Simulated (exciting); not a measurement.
**Electron–core-hole interaction in the O K spectrum of ScAlCO**

Wanted: the near-edge spectrum and the bound core excitons at the O K edge of ScAlCO.

Main program and level: exciting sodium; X-ray absorption, core-level Bethe-Salpeter equation, exchange and statically screened direct term, Tamm-Dancoff, all-electron LAPW+lo LDA.

## (1) The starting structure

It takes space group P6_3mc (No. 186, hexagonal). Conventional cell: a = 3.241 Å, b = 3.241 Å, c = 10.172 Å, α = 90.00°, β = 90.00°, γ = 120.00°. Sc has 3 O at 2.17 Å and 3 C at 2.34 Å nearest. Nearest to Al lie 1 O at 1.79 Å and 3 C at 2.03 Å. Nearest to O lie 1 Al at 1.79 Å and 3 Sc at 2.17 Å. Nearest to C lie 3 Al at 2.03 Å and 3 Sc at 2.34 Å. Farther neighbours and most contacts between anions are not listed.

Coordinates:

```xyz
8
Lattice="3.2409 0.0000 0.0000 -1.6205 2.8067 0.0000 0.0000 0.0000 10.1723" Properties=species:S:1:pos:R:3 pbc="T T T"
Sc    0.0000    1.8711    3.0910
Sc    1.6205    0.9356    8.1772
Al    0.0000    0.0000    0.2079
Al    0.0000    0.0000    5.2941
O     0.0000    0.0000    2.0015
O     0.0000    0.0000    7.0877
C     1.6205    0.9356    4.4987
C     0.0000    1.8711    9.5849
```

Differences between curves are given as r.m.s. difference over r.m.s. height.

## (2) The self-consistent potential

The species files are the program's own, with muffin-tin radii set in the input.

input.xml reads:

```
<input>
  <title>ScAlCO</title>
  <structure speciespath="." autormt="false" epslat="1.0e-5">
    <crystal>
      <basevect>6.1244281631 0.0000000000 0.0000000000</basevect>
      <basevect>-3.0622140814 5.3039103729 0.0000000000</basevect>
      <basevect>0.0000000000 0.0000000000 19.2228685184</basevect>
    </crystal>
    <species speciesfile="Sc.xml" rmt="2.004">
      <atom coord="0.3333333333 0.6666666667 0.3038643600"/>
      <atom coord="0.6666666667 0.3333333333 0.8038643600"/>
    </species>
    <species speciesfile="Al.xml" rmt="1.906">
      <atom coord="0.0000000000 0.0000000000 0.0204416400"/>
      <atom coord="0.0000000000 0.0000000000 0.5204416400"/>
    </species>
    <species speciesfile="O.xml" rmt="1.382">
      <atom coord="0.0000000000 0.0000000000 0.1967596300"/>
      <atom coord="0.0000000000 0.0000000000 0.6967596300"/>
    </species>
    <species speciesfile="C.xml" rmt="1.821">
      <atom coord="0.6666666667 0.3333333333 0.4422533800"/>
      <atom coord="0.3333333333 0.6666666667 0.9422533800"/>
    </species>
  </structure>
  <groundstate do="fromscratch" xctype="LDA_PW" ngridk="5 5 2" rgkmax="6.5" gmaxvr="14" nempty="8" swidth="0.001" maxscl="100" epsengy="1e-5"/>
</input>
```

Run with:

```bash
OMP_NUM_THREADS=1 mpirun -n 2 exciting
```

Log:

```text
EXCITING SODIUM started
********************************************************************************
* Ground-state run starting from atomic densities                              *
********************************************************************************
+ Starting initialization                                                      +
 Lattice vectors (cartesian) :
      6.1244281631      0.0000000000      0.0000000000
     -3.0622140814      5.3039103729      0.0000000000
      0.0000000000      0.0000000000     19.2228685184
 Reciprocal lattice vectors (cartesian) :
      1.0259219538      0.5923163162     -0.0000000000
      0.0000000000      1.1846326324      0.0000000000
      0.0000000000     -0.0000000000      0.3268599221
 Unit cell volume                           :     624.4244744407
 Brillouin zone volume                      :       0.3972461420
 Species :    1 (Sc)
     parameters loaded from                 :    Sc.xml
     name                                   :    scandium
     nuclear charge                         :     -21.00000000
     electronic charge                      :      21.00000000
     atomic mass                            :   81949.61067000
     muffin-tin radius                      :       2.00400000
     # of radial points in muffin-tin       :     350
     atomic positions (lattice) :
       1 :   0.00000000  0.00000000  0.00000000
       2 :   0.33333333  0.66666667  0.50000000
 Species :    2 (Al)
     parameters loaded from                 :    Al.xml
     name                                   :    aluminium
     nuclear charge                         :     -13.00000000
     electronic charge                      :      13.00000000
     atomic mass                            :   49184.33493000
     muffin-tin radius                      :       1.90600000
     # of radial points in muffin-tin       :     300
     atomic positions (lattice) :
       1 :   0.66666667  0.33333333  0.71657728
       2 :   0.66666667  0.33333333  0.21657728
 Species :    3 (O)
     parameters loaded from                 :    O.xml
     name                                   :    oxygen
     nuclear charge                         :      -8.00000000
     electronic charge                      :       8.00000000
     atomic mass                            :   29165.12203000
     muffin-tin radius                      :       1.38200000
     # of radial points in muffin-tin       :     250
     atomic positions (lattice) :
       1 :   0.66666667  0.33333333  0.89289527
       2 :   0.66666667  0.33333333  0.39289527
 Species :    4 (C)
     parameters loaded from                 :    C.xml
     name                                   :    carbon
     nuclear charge                         :      -6.00000000
     electronic charge                      :       6.00000000
     atomic mass                            :   21894.16673000
     muffin-tin radius                      :       1.82100000
     # of radial points in muffin-tin       :     250
     atomic positions (lattice) :
       1 :   0.33333333  0.66666667  0.13838902
       2 :   0.00000000  0.00000000  0.63838902
 Total number of atoms per unit cell        :       8
 Spin treatment                             :    spin-unpolarised
 Number of Bravais lattice symmetries       :      24
 Number of crystal symmetries               :      12
 k-point grid                               :       5    5    2
 Total number of k-points                   :      10
 k-point set is reduced with crystal symmetries
 R^MT_min * |G+k|_max (rgkmax)              :       6.50000000
 Species with R^MT_min                      :       3 (O)
 Maximum |G+k| for APW functions            :       4.70332851
 Maximum |G| for potential and density      :      14.00000000
 G-vector grid sizes                        :      30    30    90
 Total number of G-vectors                  :   28927
 Maximum angular momentum used for
     APW functions                          :       8
     computing H and O matrix elements      :       8
     potential and density                  :       8
     inner part of muffin-tin               :       2
 Total nuclear charge                       :     -96.00000000
 Total electronic charge                    :      96.00000000
 Total core charge                          :      36.00000000
 Total valence charge                       :      60.00000000
 Number of empty states                     :       8
 Total number of valence states             :      39
 Maximum Hamiltonian size                   :    1172
 Maximum number of plane-waves              :    1116
 Total number of local-orbitals             :      56
 Exchange-correlation type                  :       3
     Perdew-Wang, Phys. Rev. B 45, 13244 (1992)
 Smearing scheme                            :    Gaussian
 Smearing width                             :       0.00100000
 Using multisecant Broyden potential mixing
+ Ending initialization                                                        +
********************************************************************************
* Groundstate module started                                                   *
********************************************************************************
 Output level for this task is set to normal
+ Self-consistent loop started                                                 +
 Density and potential initialised from atomic data
+ SCF iteration number :    1                                                  +
 Total energy                               :     -2234.70959306
 _______________________________________________________________
 Fermi energy                               :         0.24632933
 Kinetic energy                             :      2246.94355365
 Coulomb energy                             :     -4344.28410867
 Exchange energy                            :      -130.00750425
 Correlation energy                         :        -7.36153380
 DOS at Fermi energy (states/Ha/cell)       :         0.00000000
 Electron charges :
     core                                   :        36.00000000
     core leakage                           :         0.00490285
     valence                                :        60.00000000
     interstitial                           :        12.10690044
     charge in muffin-tin spheres :
                  atom     1    Sc          :        18.06813217
                  atom     2    Sc          :        18.06813217
                  atom     3    Al          :        10.72001882
                  atom     4    Al          :        10.72001882
                  atom     5     O          :         6.94898998
                  atom     6     O          :         6.94898998
                  atom     7     C          :         6.20940882
                  atom     8     C          :         6.20940882
     total charge in muffin-tins            :        83.89309956
     total charge                           :        96.00000000
 Estimated fundamental gap                  :         0.14837327
        valence-band maximum at    1      0.0000  0.0000  0.0000
     conduction-band minimum at    3      0.4000  0.0000  0.0000
[... further iterations ...]
| Convergence targets achieved. Performing final SCF iteration                 +
 Total energy                               :     -2234.50115562
 _______________________________________________________________
 Fermi energy                               :         0.29949525
 Kinetic energy                             :      2245.62468457
 Coulomb energy                             :     -4343.46298129
 Exchange energy                            :      -129.33656784
 Correlation energy                         :        -7.32629106
 DOS at Fermi energy (states/Ha/cell)       :         0.00000000
 Electron charges :
     core                                   :        36.00000000
     core leakage                           :         0.00471311
     valence                                :        60.00000000
     interstitial                           :        13.60998546
     charge in muffin-tin spheres :
                  atom     1    Sc          :        18.45311086
                  atom     2    Sc          :        18.45311086
                  atom     3    Al          :        10.87666808
                  atom     4    Al          :        10.87666808
                  atom     5     O          :         6.45905006
                  atom     6     O          :         6.45905006
                  atom     7     C          :         5.40617827
                  atom     8     C          :         5.40617827
     total charge in muffin-tins            :        82.39001454
     total charge                           :        96.00000000
 Estimated fundamental gap                  :         0.04442636
        valence-band maximum at    1      0.0000  0.0000  0.0000
     conduction-band minimum at    3      0.4000  0.0000  0.0000
+ Self-consistent loop stopped                                                 +
 STATE.OUT is written
********************************************************************************
* Groundstate module stopped                                                   *
********************************************************************************
 Total time spent (seconds)                 :       367.53
| EXCITING SODIUM stopped                                                      =
```

It took 6.2 min on 2 MPI ranks of Intel Xeon at 2.50GHz (Skylake/Cascade Lake), shared host.

The mesh shows a gap of 1.21 eV. Core levels (Dirac, from the valence top):

```
atom  level  energy (eV)
  Sc  1s1/2      -4378.0
  Sc  2s1/2       -466.6
  Sc  2p1/2       -384.7
  Sc  2p3/2       -380.1
  Al  1s1/2      -1497.6
  Al  2s1/2       -101.0
   O  1s1/2       -502.2
   C  1s1/2       -260.8
```

## (3) A richer basis for the empty states

Each species file gets more local orbitals, built from u and its energy derivative at 0.15 Ha and u at 0.9 Ha.

input.xml is that of step 2.

SPECIES.xml, added lines reads:

```
<lo l="L">  <!-- L = 0, 1, 2 -->
  <wf matchingOrder="0" trialEnergy="0.1500" searchE="false"/>
  <wf matchingOrder="1" trialEnergy="0.1500" searchE="false"/>
  <wf matchingOrder="0" trialEnergy="0.9000" searchE="false"/>
</lo>
```

Run with:

```bash
OMP_NUM_THREADS=1 mpirun -n 2 exciting
```

Log:

```text
EXCITING SODIUM started
********************************************************************************
* Ground-state run starting from atomic densities                              *
********************************************************************************
+ Starting initialization                                                      +
[... lattice and species ...]
 Spin treatment                             :    spin-unpolarised
 Number of Bravais lattice symmetries       :      24
[...]
valence-band maximum at    1      0.0000  0.0000  0.0000
     conduction-band minimum at    3      0.4000  0.0000  0.0000
+ Self-consistent loop stopped                                                 +
 STATE.OUT is written
********************************************************************************
* Groundstate module stopped                                                   *
********************************************************************************
 Total time spent (seconds)                 :       355.58
| EXCITING SODIUM stopped                                                      =
[key lines of the parts left out:]
Total energy                               :     -2234.50317235
Fermi energy                               :         0.29974924
```

It took 6 min on 2 MPI ranks.

Against the first ground state the total energy moves by -7 meV an atom and the gap by 0.00 eV.

(Continued in part 2 of 2.)

[Banner, clock and machine lines of the logs are left out without a mark of their own.]

[Logs are printed without paths, hosts, clocks, repeated set-up lines and the standing remarks that a program may print on its own settings, such as how far it seeks lower states.]

[Hosts, paths, dates, database ids (printed as entryN), source tags and the programs' standing remarks are cut or masked in the printed files.]
